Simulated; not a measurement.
**Charge state −1 of V_Al in AlH3 (R-3c)**

Aim: the structure, spin and electronic states of V_Al in AlH3 (R-3c) with charge −1. The model is a cell of 64 host atoms with 1 Al taken out.

Calculated with an electronic-structure code; plane-wave PAW DFT, PBEsol; relaxation and single points of a defect supercell at fixed charge in a uniform background.

### 1. Set-up

The cell holds 63 atoms: 15 Al and 48 H. Cell: a = 9.317 Å, b = 9.317 Å, c = 9.317 Å, α = 55.6°, β = 55.6°, γ = 55.6°. It derives from AlH3 (space group R-3c). Nearest the centre at fractional (0.500, 0.500, 0.500): H23 at 1.72 Å, H28 at 1.72 Å, H38 at 1.72 Å, H13 at 1.72 Å, H56 at 1.72 Å, H43 at 1.72 Å, H39 at 3.09 Å, H21 at 3.09 Å. The cell carries charge −1.

Coordinates:

```xyz
63
Lattice="4.3455 2.5088 7.8505 -4.3455 2.5088 7.8505 0.0000 -5.0177 7.8505" Properties=species:S:1:pos:R:3 pbc="T T T"
Al    0.0000    0.0000    5.8878
Al    0.0000    0.0000    0.0000
H    -0.7552    1.2008    4.9065
H     1.4175    0.0536    4.9065
H     0.6623    1.2544    6.8691
H    -1.4175   -0.0536    6.8691
H     0.7552   -1.2008    6.8691
H    -0.6623   -1.2544    4.9065
Al    0.0000   -2.5088    9.8131
Al    0.0000   -2.5088    3.9252
H    -0.7552   -1.3081    8.8318
H     1.4175   -2.4552    8.8318
H     0.6623   -1.2544   10.7944
H    -1.4175   -2.5625   10.7944
H     0.7552   -3.7096   10.7944
H    -0.6623   -3.7633    8.8318
Al   -2.1727    1.2544    9.8131
Al   -2.1727    1.2544    3.9252
H    -2.9279    2.4552    8.8318
H    -0.7552    1.3081    8.8318
H    -1.5104    2.5088   10.7944
H    -3.5902    1.2008   10.7944
H    -1.4175    0.0536   10.7944
H    -2.8350    0.0000    8.8318
Al   -2.1727   -1.2544   13.7383
Al   -2.1727   -1.2544    7.8505
H    -2.9279   -0.0536   12.7570
H    -0.7552   -1.2008   12.7570
H    -1.5104    0.0000   14.7196
H    -3.5902   -1.3081   14.7196
H    -1.4175   -2.4552   14.7196
H    -2.8350   -2.5088   12.7570
Al    2.1727    1.2544    9.8131
Al    2.1727    1.2544    3.9252
H     1.4175    2.4552    8.8318
H     3.5902    1.3081    8.8318
H     2.8350    2.5088   10.7944
H     0.7552    1.2008   10.7944
H     2.9279    0.0536   10.7944
H     1.5104    0.0000    8.8318
Al    2.1727   -1.2544   13.7383
Al    2.1727   -1.2544    7.8505
H     1.4175   -0.0536   12.7570
H     3.5902   -1.2008   12.7570
H     2.8350    0.0000   14.7196
H     0.7552   -1.3081   14.7196
H     2.9279   -2.4552   14.7196
H     1.5104   -2.5088   12.7570
Al    0.0000    2.5088   13.7383
Al    0.0000    2.5088    7.8505
H    -0.7552    3.7096   12.7570
H     1.4175    2.5625   12.7570
H     0.6623    3.7633   14.7196
H    -1.4175    2.4552   14.7196
H     0.7552    1.3081   14.7196
H    -0.6623    1.2544   12.7570
Al    0.0000    0.0000   17.6635
H    -0.7552    1.2008   16.6822
H     1.4175    0.0536   16.6822
H     0.6623    1.2544   18.6448
H    -1.4175   -0.0536   18.6448
H     0.7552   -1.2008   18.6448
H    -0.6623   -1.2544   16.6822
```

Screening for the image-charge correction: ε∞ = (4.97, 4.97, 5.17), ε0 = (11.61, 11.61, 14.44), computed on the host (DFPT, PBEsol).

The cell's shortest repeat is 8.7 Å.

### 2. Relaxing the atoms, PBEsol

Random displacements of about 0.05 Å break the site symmetry at the start, so that the relaxation can reach a distorted minimum if there is one. Forces are taken at the zone centre alone. The cell holds 1 electron more than the neutral one, with a uniform background that keeps it neutral on the whole.

A first try with fixed occupations did not converge (100 cycles in all, 13 s). This run has a Fermi–Dirac width of 0.01 eV.

The input, qm1.relax_smeared/input.yaml:

```yaml
crystal:
  lattice:
    - [2.17272665, 1.25442433, 3.92522727]
    - [-2.17272665, 1.25442433, 3.92522727]
    - [0.0, -2.50884862, 3.92522728]
  atoms:
    - { symbol: Al, position: [0.5, 0.5, 0.5] }
    - { symbol: Al, position: [0.0, 0.0, 0.0] }
    - { symbol: H, position: [0.40241194, 0.75, 0.09758806] }
    - { symbol: H, position: [0.75, 0.09758806, 0.40241194] }
    - { symbol: H, position: [0.90241194, 0.59758806, 0.25] }
    - { symbol: H, position: [0.25, 0.90241194, 0.59758806] }
    - { symbol: H, position: [0.59758806, 0.25, 0.90241194] }
    - { symbol: H, position: [0.09758806, 0.40241194, 0.75] }
  supercell: [2, 2, 2]
  defects: [{ vacancy: 57 }]
total_charge: -1
basis:
  ecutwfc: 420
  xc_grid: 2
hamiltonian:
  xc: pbesol
kpoints:
  mp_grid: { grid: [1, 1, 1] }
scf:
  occupations: { method: fermi_dirac, width: 0.01 }
  max_iter: 100
output:
  forces: true
  charged_corrections:
    epsilon: [4.97, 4.97, 5.17]
    static_epsilon: [11.61, 11.61, 14.44]
relax:
  f_tol: 0.01
  max_steps: 80
  random_displacement: { amplitude: 0.05, seed: 2641 }
checkpoint:
  write: "../qm1.relax_smeared.run"
  compress: false
  write_wavefunctions: true
  write_every: 100000
```

On the command line:

```sh
$ dft run input.yaml --threads 2 --pin off --max-ram 3768MiB --backend cpu --events-out ev --progress --plain --runs-dir out
```

Numbers of over 12 decimals in the logs are rounded to 6 here.

What it wrote:

```text
[... repeated set-up lines and file paths are left out, and long positions are rounded to six places ...]
Engine: dft, aarch64-unknown-linux-gnu
Pseudopotentials: kind: paw
Pseudopotential: Al, paw, valence charge 3, recommended cutoff 420 eV (normal), Al.paw
Pseudopotential: H, paw, valence charge 1, recommended cutoff 420 eV (normal), H.paw
Functional definition: PBEsol
  exchange = pbesol_x
  correlation = pbesol_c
Crystal: 63 atoms, lattice volume = 513.518 Å³
Basis set: ecut = 420 eV, 10017 PW (Γ), exchange–correlation on 128×128×128 points (8 copies of the dense FFT grid, shifted against one another)
Bands: 110, of which v1, the nominal top of the filled ones, is band 47 counted from 1 (46 counted from 0)
Symmetry: 1 space group operations
k-points: 1
Non-local potential: Al, projectors of the file, l = 0: 2, l = 1: 2, l = 2: 1
Non-local potential: H, projectors of the file, l = 0: 2, l = 1: 1
PAW form: soft (Blöchl's): semilocal exchange-correlation on the pseudo side does not see the compensation charge
PAW frozen core: Al, regenerated for the run's functional, and the local potential with it (the file was generated under x = pbe(κ = 0.804, μ = 0.219515), c = pbe(β = 0.066725))
PAW one-centre angular grid: Al, 110 points (default); XC on 64 Gauss nodes
PAW one-centre angular grid: H, 110 points (default); XC on 64 Gauss nodes
Initial density: superposition of atomic densities (neutral atoms scaled as one to the charged cell's electrons: chi_scale 0, normalization atom), corrected by the library's trained network
Initial wavefunctions: pseudopotential atomic-orbital guess
Functional: x = pbesol(κ = 0.804, μ = 0.123457), c = pbesol(β = 0.046)
SCF iter   1: F=—  HF=-8607.957112 eV  |F-HF|=—  |Δ(HF+E_count)|=         —  Δρ=1.37e-2  dr2=1.75e0  ethr=1.77e-3  ⟨swp⟩=6.0  Hψ=545  notcnv=0  defer=47
preconditioner: auto → Resta (q_TF=auto, 2.056 Å⁻¹)  ε∞=3.0  [insulator: Δε(μ)=0.062 eV  Ē_g=11.165 eV  σ=0.010 eV  W_gap=0.92  n_scr=70 (ndim 8)  ℏωp=15.9 eV  f_vac=0.000  D(μ)=16.27/eV (n_scr^D=118)  ε∞_Penn≈3.0]
SCF iter   2: F=—  HF=-8607.786211 eV  |F-HF|=—  |Δ(HF+E_count)|=   1.71e-1  Δρ=1.18e-2  dr2=1.53e0  ethr=1.77e-3  ⟨swp⟩=1.0  Hψ=127  notcnv=0  defer=48
SCF iter   3: F=—  HF=-8607.752522 eV  |F-HF|=—  |Δ(HF+E_count)|=   3.37e-2  Δρ=9.89e-3  dr2=1.05e0  ethr=1.63e-3  ⟨swp⟩=1.0  Hψ=55  notcnv=0  defer=48
SCF iter   4: F=—  HF=-8607.668075 eV  |F-HF|=—  |Δ(HF+E_count)|=   8.44e-2  Δρ=5.31e-3  dr2=2.98e-1  ethr=1.12e-3  ⟨swp⟩=1.0  Hψ=55  notcnv=0  defer=50
SCF iter   5: F=—  HF=-8607.662719 eV  |F-HF|=—  |Δ(HF+E_count)|=   5.36e-3  Δρ=3.74e-3  dr2=1.66e-1  ethr=3.17e-4  ⟨swp⟩=1.0  Hψ=127  notcnv=0  defer=55
SCF iter   6: F=—  HF=-8607.659982 eV  |F-HF|=—  |Δ(HF+E_count)|=   2.74e-3  Δρ=1.57e-3  dr2=3.15e-2  ethr=1.77e-4  ⟨swp⟩=1.0  Hψ=55  notcnv=0  defer=55
SCF iter   7: F=—  HF=-8607.659812 eV  |F-HF|=—  |Δ(HF+E_count)|=   1.70e-4  Δρ=1.47e-3  dr2=2.31e-2  ethr=3.36e-5  ⟨swp⟩=1.0  Hψ=55  notcnv=0  defer=55
SCF iter   8: F=—  HF=-8607.659356 eV  |F-HF|=—  |Δ(HF+E_count)|=   4.56e-4  Δρ=6.24e-4  dr2=4.06e-3  ethr=2.46e-5  ⟨swp⟩=1.0  Hψ=55  notcnv=0  defer=55
SCF iter   9: F=—  HF=-8607.659272 eV  |F-HF|=—  |Δ(HF+E_count)|=   8.33e-5  Δρ=1.87e-4  dr2=3.21e-4  ethr=4.32e-6  ⟨swp⟩=1.0  Hψ=55  notcnv=0  defer=55
SCF iter  10: F=—  HF=-8607.659427 eV  |F-HF|=—  |Δ(HF+E_count)|=   1.55e-4  Δρ=1.50e-4  dr2=2.33e-4  ethr=3.42e-7  ⟨swp⟩=1.0  Hψ=55  notcnv=0  defer=55
SCF iter  11: F=—  HF=-8607.659422 eV  |F-HF|=—  |Δ(HF+E_count)|=   5.04e-6  Δρ=3.42e-5  dr2=8.80e-6  ethr=2.48e-7  ⟨swp⟩=1.0  Hψ=55  notcnv=0  defer=55
SCF iter  12: F=-8607.659420 eV  HF=-8607.659422 eV  |F-HF|=1.57e-6  |Δ(HF+E_count)|=   6.35e-8  Δρ=1.68e-5  dr2=2.09e-6  ethr=2.66e-9  ⟨swp⟩=2.0  Hψ=217  notcnv=0
SCF 1 converged in 12 iterations: F = -8607.659420 eV  dr2 = 2.09e-6
  greatest PAW one-centre occupation: 0.397 electrons in one spin orbital (limit 2), on the Al atom at site 8 (counted from 0), in its partial waves of l = 0
relax step   1: F+E_penalty+E_count = -8607.65942050 eV  Δ(F+E_penalty+E_count) = +0.000e0 eV  max|allowed force component| = 1.132e0 eV/Å  Δτ_max = 0.0000 Å  (12 SCF iters, dr2 threshold 2.50e-6 eV, accepted)
[... the SCF cycles and remarks between the steps are left out from here to the last step ...]
relax step   2: F+E_penalty+E_count = -8608.60648190 eV  Δ(F+E_penalty+E_count) = -9.471e-1 eV  max|allowed force component| = 3.571e-1 eV/Å  Δτ_max = 0.1904 Å  (9 SCF iters, dr2 threshold 8.01e-5 eV, accepted)
relax step   3: F+E_penalty+E_count = -8608.83905494 eV  Δ(F+E_penalty+E_count) = -2.326e-1 eV  max|allowed force component| = 3.198e-1 eV/Å  Δτ_max = 0.2000 Å  (13 SCF iters, dr2 threshold 7.97e-6 eV, accepted)
relax step   4: F+E_penalty+E_count = -8609.10426205 eV  Δ(F+E_penalty+E_count) = -2.652e-1 eV  max|allowed force component| = 4.027e-1 eV/Å  Δτ_max = 0.1952 Å  (6 SCF iters, dr2 threshold 1.02e-5 eV, accepted)
relax step   5: F+E_penalty+E_count = -8609.29647938 eV  Δ(F+E_penalty+E_count) = -1.922e-1 eV  max|allowed force component| = 4.158e-1 eV/Å  Δτ_max = 0.1962 Å  (6 SCF iters, dr2 threshold 1.00e-4 eV, accepted)
relax step   6: F+E_penalty+E_count = -8609.46729062 eV  Δ(F+E_penalty+E_count) = -1.708e-1 eV  max|allowed force component| = 8.357e-1 eV/Å  Δτ_max = 0.1952 Å  (6 SCF iters, dr2 threshold 1.00e-4 eV, accepted)
relax step   7: F+E_penalty+E_count = -8609.74628479 eV  Δ(F+E_penalty+E_count) = -2.790e-1 eV  max|allowed force component| = 1.410e0 eV/Å  Δτ_max = 0.1949 Å  (6 SCF iters, dr2 threshold 1.00e-4 eV, accepted)
relax step   8: F+E_penalty+E_count = -8610.22228619 eV  Δ(F+E_penalty+E_count) = -4.760e-1 eV  max|allowed force component| = 1.468e0 eV/Å  Δτ_max = 0.1946 Å  (5 SCF iters, dr2 threshold 1.00e-4 eV, accepted)
relax step   9: F+E_penalty+E_count = -8610.84011504 eV  Δ(F+E_penalty+E_count) = -6.178e-1 eV  max|allowed force component| = 1.263e0 eV/Å  Δτ_max = 0.1931 Å  (5 SCF iters, dr2 threshold 1.00e-4 eV, accepted)
relax step  10: F+E_penalty+E_count = -8611.35423274 eV  Δ(F+E_penalty+E_count) = -5.141e-1 eV  max|allowed force component| = 1.762e0 eV/Å  Δτ_max = 0.1928 Å  (4 SCF iters, dr2 threshold 1.00e-4 eV, accepted)
relax step  11: F+E_penalty+E_count = -8611.65988791 eV  Δ(F+E_penalty+E_count) = -3.057e-1 eV  max|allowed force component| = 8.872e-1 eV/Å  Δτ_max = 0.1947 Å  (4 SCF iters, dr2 threshold 1.00e-4 eV, accepted)
relax step  12: F+E_penalty+E_count = -8611.91055809 eV  Δ(F+E_penalty+E_count) = -2.507e-1 eV  max|allowed force component| = 6.374e-1 eV/Å  Δτ_max = 0.2000 Å  (4 SCF iters, dr2 threshold 1.00e-4 eV, accepted)
relax step  13: F+E_penalty+E_count = -8612.06247533 eV  Δ(F+E_penalty+E_count) = -1.519e-1 eV  max|allowed force component| = 6.869e-1 eV/Å  Δτ_max = 0.1949 Å  (4 SCF iters, dr2 threshold 1.00e-4 eV, accepted)
relax step  14: F+E_penalty+E_count = -8612.13881463 eV  Δ(F+E_penalty+E_count) = -7.634e-2 eV  max|allowed force component| = 2.228e-1 eV/Å  Δτ_max = 0.2000 Å  (4 SCF iters, dr2 threshold 1.00e-4 eV, accepted)
relax step  15: F+E_penalty+E_count = -8612.14819528 eV  Δ(F+E_penalty+E_count) = -9.381e-3 eV  max|allowed force component| = 1.478e-1 eV/Å  Δτ_max = 0.0994 Å  (5 SCF iters, dr2 threshold 5.22e-6 eV, accepted)
relax step  16: F+E_penalty+E_count = -8612.16537955 eV  Δ(F+E_penalty+E_count) = -1.718e-2 eV  max|allowed force component| = 2.882e-2 eV/Å  Δτ_max = 0.0769 Å  (5 SCF iters, dr2 threshold 2.30e-6 eV, accepted)
relax step  17: F+E_penalty+E_count = -8612.16645058 eV  Δ(F+E_penalty+E_count) = -1.071e-3 eV  max|allowed force component| = 2.756e-2 eV/Å  Δτ_max = 0.0253 Å  (5 SCF iters, accepted)
relax step  18: F+E_penalty+E_count = -8612.16685265 eV  Δ(F+E_penalty+E_count) = -4.021e-4 eV  max|allowed force component| = 1.123e-2 eV/Å  Δτ_max = 0.0156 Å  (5 SCF iters, accepted)
SCF iter   1: F=—  HF=-8612.166833 eV  |F-HF|=—  |Δ(HF+E_count)|=         —  Δρ=2.58e-4  dr2=1.99e-4  ethr=5.88e-6  ⟨swp⟩=4.0  Hψ=235  notcnv=0  defer=56
SCF iter   2: F=—  HF=-8612.166837 eV  |F-HF|=—  |Δ(HF+E_count)|=   4.26e-6  Δρ=1.35e-4  dr2=5.21e-5  ethr=2.12e-7  ⟨swp⟩=1.0  Hψ=127  notcnv=0  defer=56
SCF iter   3: F=—  HF=-8612.166994 eV  |F-HF|=—  |Δ(HF+E_count)|=   1.56e-4  Δρ=9.03e-6  dr2=4.52e-7  ethr=5.55e-8  ⟨swp⟩=2.0  Hψ=99  notcnv=0  defer=56
SCF iter   4: F=-8612.166994 eV  HF=-8612.166994 eV  |F-HF|=1.63e-8  |Δ(HF+E_count)|=   2.00e-7  Δρ=2.33e-6  dr2=3.80e-8  ethr=1.06e-10  ⟨swp⟩=4.0  Hψ=255  notcnv=0
SCF 19 converged in 4 iterations: F = -8612.166994 eV  dr2 = 3.80e-8
relax step  19: F+E_penalty+E_count = -8612.16699377 eV  Δ(F+E_penalty+E_count) = -1.411e-4 eV  max|allowed force component| = 7.222e-3 eV/Å  Δτ_max = 0.0183 Å  (4 SCF iters, accepted)
NSCF: frozen V_eff on 1 k-points
the band table was solved once a step of the walk had ended and its energy, with any forces and stress, was formed, with the checks that follow a solve (690 applications of the Hamiltonian). They found nothing against the state; [...]
SCF converged after 4 iterations
Free energy (F): -8612.166994 eV
Harris-Foulkes:  -8612.166994 eV  (|F-HF|=1.63e-8)
Internal energy: -8612.166994 eV  (E = F + TS)
E sigma→0 (E₀):  -8612.166994 eV
Fermi energy:    2.601748 eV
--- Per-component energies (eV) ---
  E_band       = -184.692449
  E_kinetic    = 1025.771746
  E_local      = -703.556689  (includes V_loc(G=0)·N_el)
  E_nonlocal   = 215.957913
  E_hartree    = 182.409272
  E_xc         = -1025.126926
  E_vxc        = -1003.867283  (∫ρ·V_xc dr)
  E_paw        = -6844.104958  (= ΣΔE_a)
  E_vpaw       = -83.757125  (= ΣTr[D̂ρ^β])
  E_aug_tail   = -0.059740  (compensation charges beyond the density's cutoff)
  E_ewald      = -1463.744696
  E_core_change = 0.287085  (= ΣΔE_core)
  E_smearing   = -0.000000  (= −TS)
  E_closure    = 0.000000  (closes the sum)
  E_deformation_potential = -10.170737  (in the stress; not in F)
  Σ components = -8612.166994   (vs F -8612.166994, Δ=0.00e0)
--- Forces (eV/Å), atoms counted from 1 ---
  atom   1  Al    -0.00149178     0.00021514    -0.00177567
  atom   2  Al    -0.00224108    -0.00024412     0.00018551
  [... 10 atoms left out ...]
  atom  13  H     -0.00051479     0.00088085    -0.00082222
  atom  14  H     -0.00214754    -0.00137399    -0.00033661
  [... 6 atoms left out ...]
  atom  21  H     -0.00008815    -0.00241046    -0.00103407
  [... 1 atom left out ...]
  atom  23  H      0.00250543    -0.00399753     0.00038448
  [... 3 atoms left out ...]
  atom  27  H     -0.00212673     0.00118449     0.00014915
  atom  28  H      0.00357330    -0.00156580     0.00713356
  [... 9 atoms left out ...]
  atom  38  H     -0.00091282    -0.00007995    -0.00033501
  atom  39  H     -0.00032475    -0.00005030     0.00012434
  [... 3 atoms left out ...]
  atom  43  H     -0.00225228     0.00722179    -0.00212979
  [... 12 atoms left out ...]
  atom  56  H      0.00048243    -0.00059470    -0.00009640
  [... 7 atoms left out ...]
  max |Σ_I F_I| component: 7.50e-5 eV/Å
--- Charged-cell corrections in eV (Makov–Payne, q = -1.000 e, ε = [11.610, 11.610, 14.440]) ---
  F (periodic)     = -8612.166994  (uncorrected; the corrections below are reported, never added to it)
  E_corr1          = +0.207983  (monopole, q²α_M/2ε̄L, of the cell on which ε is isotropic)
  F Makov-Payne    = -8611.959010  (F + E_corr1; no measured alignment; for a localised charge, not one spread in a band: unchecked)
  no potential alignment in this run, which stands beside a crystal: run the host's input off dft write-host-input, and read the two finished runs by dft place-levels (neither reads a slab, a wire or a sheet, whose cell leaves a vacuum)
--- Band table (eV) ---
  k-point 0: bands = ["-7.8385", "-5.9815", "-5.7245", "-5.5669", [... 102 left out ...] "12.5746", "12.7408", "12.9027", "13.0207"]
--- Relaxed structure (19 steps of the walk, 19 accepted, 0 SCFs on fresh bases) ---
  F+E_penalty+E_count = -8612.16699377 eV   max|allowed force component| = 7.222e-3 eV/Å
  atoms:
    - { symbol: Al, position: [0.256693, 0.248472, 0.244290] }
    - { symbol: Al, position: [0.014497, -0.009728, 0.018687] }
    [... 10 atoms left out ...]
    - { symbol: H, position: [0.461578, 0.278632, 0.620533] }
    - { symbol: H, position: [0.131028, 0.447856, 0.795202] }
    [... 6 atoms left out ...]
    - { symbol: H, position: [0.464074, 0.787423, 0.125077] }
    [... 1 atom left out ...]
    - { symbol: H, position: [0.286205, 0.624196, 0.469941] }
    [... 3 atoms left out ...]
    - { symbol: H, position: [0.202069, 0.882634, 0.546458] }
    - { symbol: H, position: [0.353858, 0.573522, 0.632552] }
    [... 9 atoms left out ...]
    - { symbol: H, position: [0.633116, 0.463571, 0.271314] }
    - { symbol: H, position: [0.799678, 0.126418, 0.452130] }
    [... 3 atoms left out ...]
    - { symbol: H, position: [0.393395, 0.525792, 0.712193] }
    [... 12 atoms left out ...]
    - { symbol: H, position: [0.556069, 0.709855, 0.366581] }
    [... 7 atoms left out ...]
```

The job ended after 48 s (2 threads of Arm Neoverse V1, shared host; peak memory 0.55 GiB).

Step by step:

| step | energy less that of the first step (eV) | largest force component (eV/Å) |
| --- | --- | --- |
| 1 | 0.0000 | 1.1324 |
| 2 | -0.9471 | 0.3571 |
| 3 | -1.1796 | 0.3198 |
| 4 | -1.4448 | 0.4027 |
| 5 | -1.6371 | 0.4158 |
| 6 | -1.8079 | 0.8357 |
| 7 | -2.0869 | 1.4101 |
| 8 | -2.5629 | 1.4677 |
| 9 | -3.1807 | 1.2633 |
| 10 | -3.6948 | 1.7621 |
| 11 | -4.0005 | 0.8872 |
| 12 | -4.2511 | 0.6374 |
| 13 | -4.4031 | 0.6869 |
| 14 | -4.4794 | 0.2228 |
| 15 | -4.4888 | 0.1478 |
| 16 | -4.5060 | 0.0288 |
| 17 | -4.5070 | 0.0276 |
| 18 | -4.5074 | 0.0112 |
| 19 | -4.5076 | 0.0072 |

The atoms that moved most (Å, from the sites as typed, ahead of the random displacement, the mean shift of all atoms taken out):

| atom | dx | dy | dz | length |
| --- | --- | --- | --- | --- |
| H43 | -1.992 | -1.218 | 0.048 | 2.335 |
| H28 | -0.198 | 0.349 | -0.513 | 0.652 |
| Al41 | 0.173 | -0.230 | 0.174 | 0.336 |
| H47 | 0.055 | -0.186 | 0.157 | 0.250 |
| Al2 | 0.106 | -0.086 | 0.182 | 0.227 |
| Al17 | 0.139 | -0.116 | 0.114 | 0.214 |
| H38 | -0.018 | 0.185 | -0.057 | 0.195 |
| H35 | 0.122 | 0.115 | -0.094 | 0.192 |

The largest force component ends at 0.0072 eV/Å, within the tolerance of 0.01 eV/Å. The energy fell by 4.51 eV, counted from the randomly displaced start.

The atoms nearest to the centre after the run:

| atom | distance (Å) |
| --- | --- |
| H28 | 1.360 |
| H43 | 1.732 |
| H23 | 1.745 |
| H56 | 1.821 |
| H13 | 1.846 |
| H38 | 1.884 |
| Al17 | 2.975 |
| H48 | 3.019 |
| H21 | 3.037 |
| H14 | 3.052 |
| H39 | 3.078 |

Among the atoms that came to bonding distance: H43–H28 0.80 Å (from 2.46).

[end of part 1 of 2]

[Logs are printed without paths, hosts, clocks, repeated set-up lines and the standing remarks that a program may print on its own settings, such as how far it seeks lower states.]

[Hosts, paths, dates, database ids (printed as entryN), source tags and the programs' standing remarks are cut or masked in the printed files.]

[A defect's name tells the site on which it was built; relaxed atoms can leave that site.]

[For some hosts the program warned that the k-mesh of the response run may be too coarse for force constants and the static dielectric constant; such warnings are not shown here.]
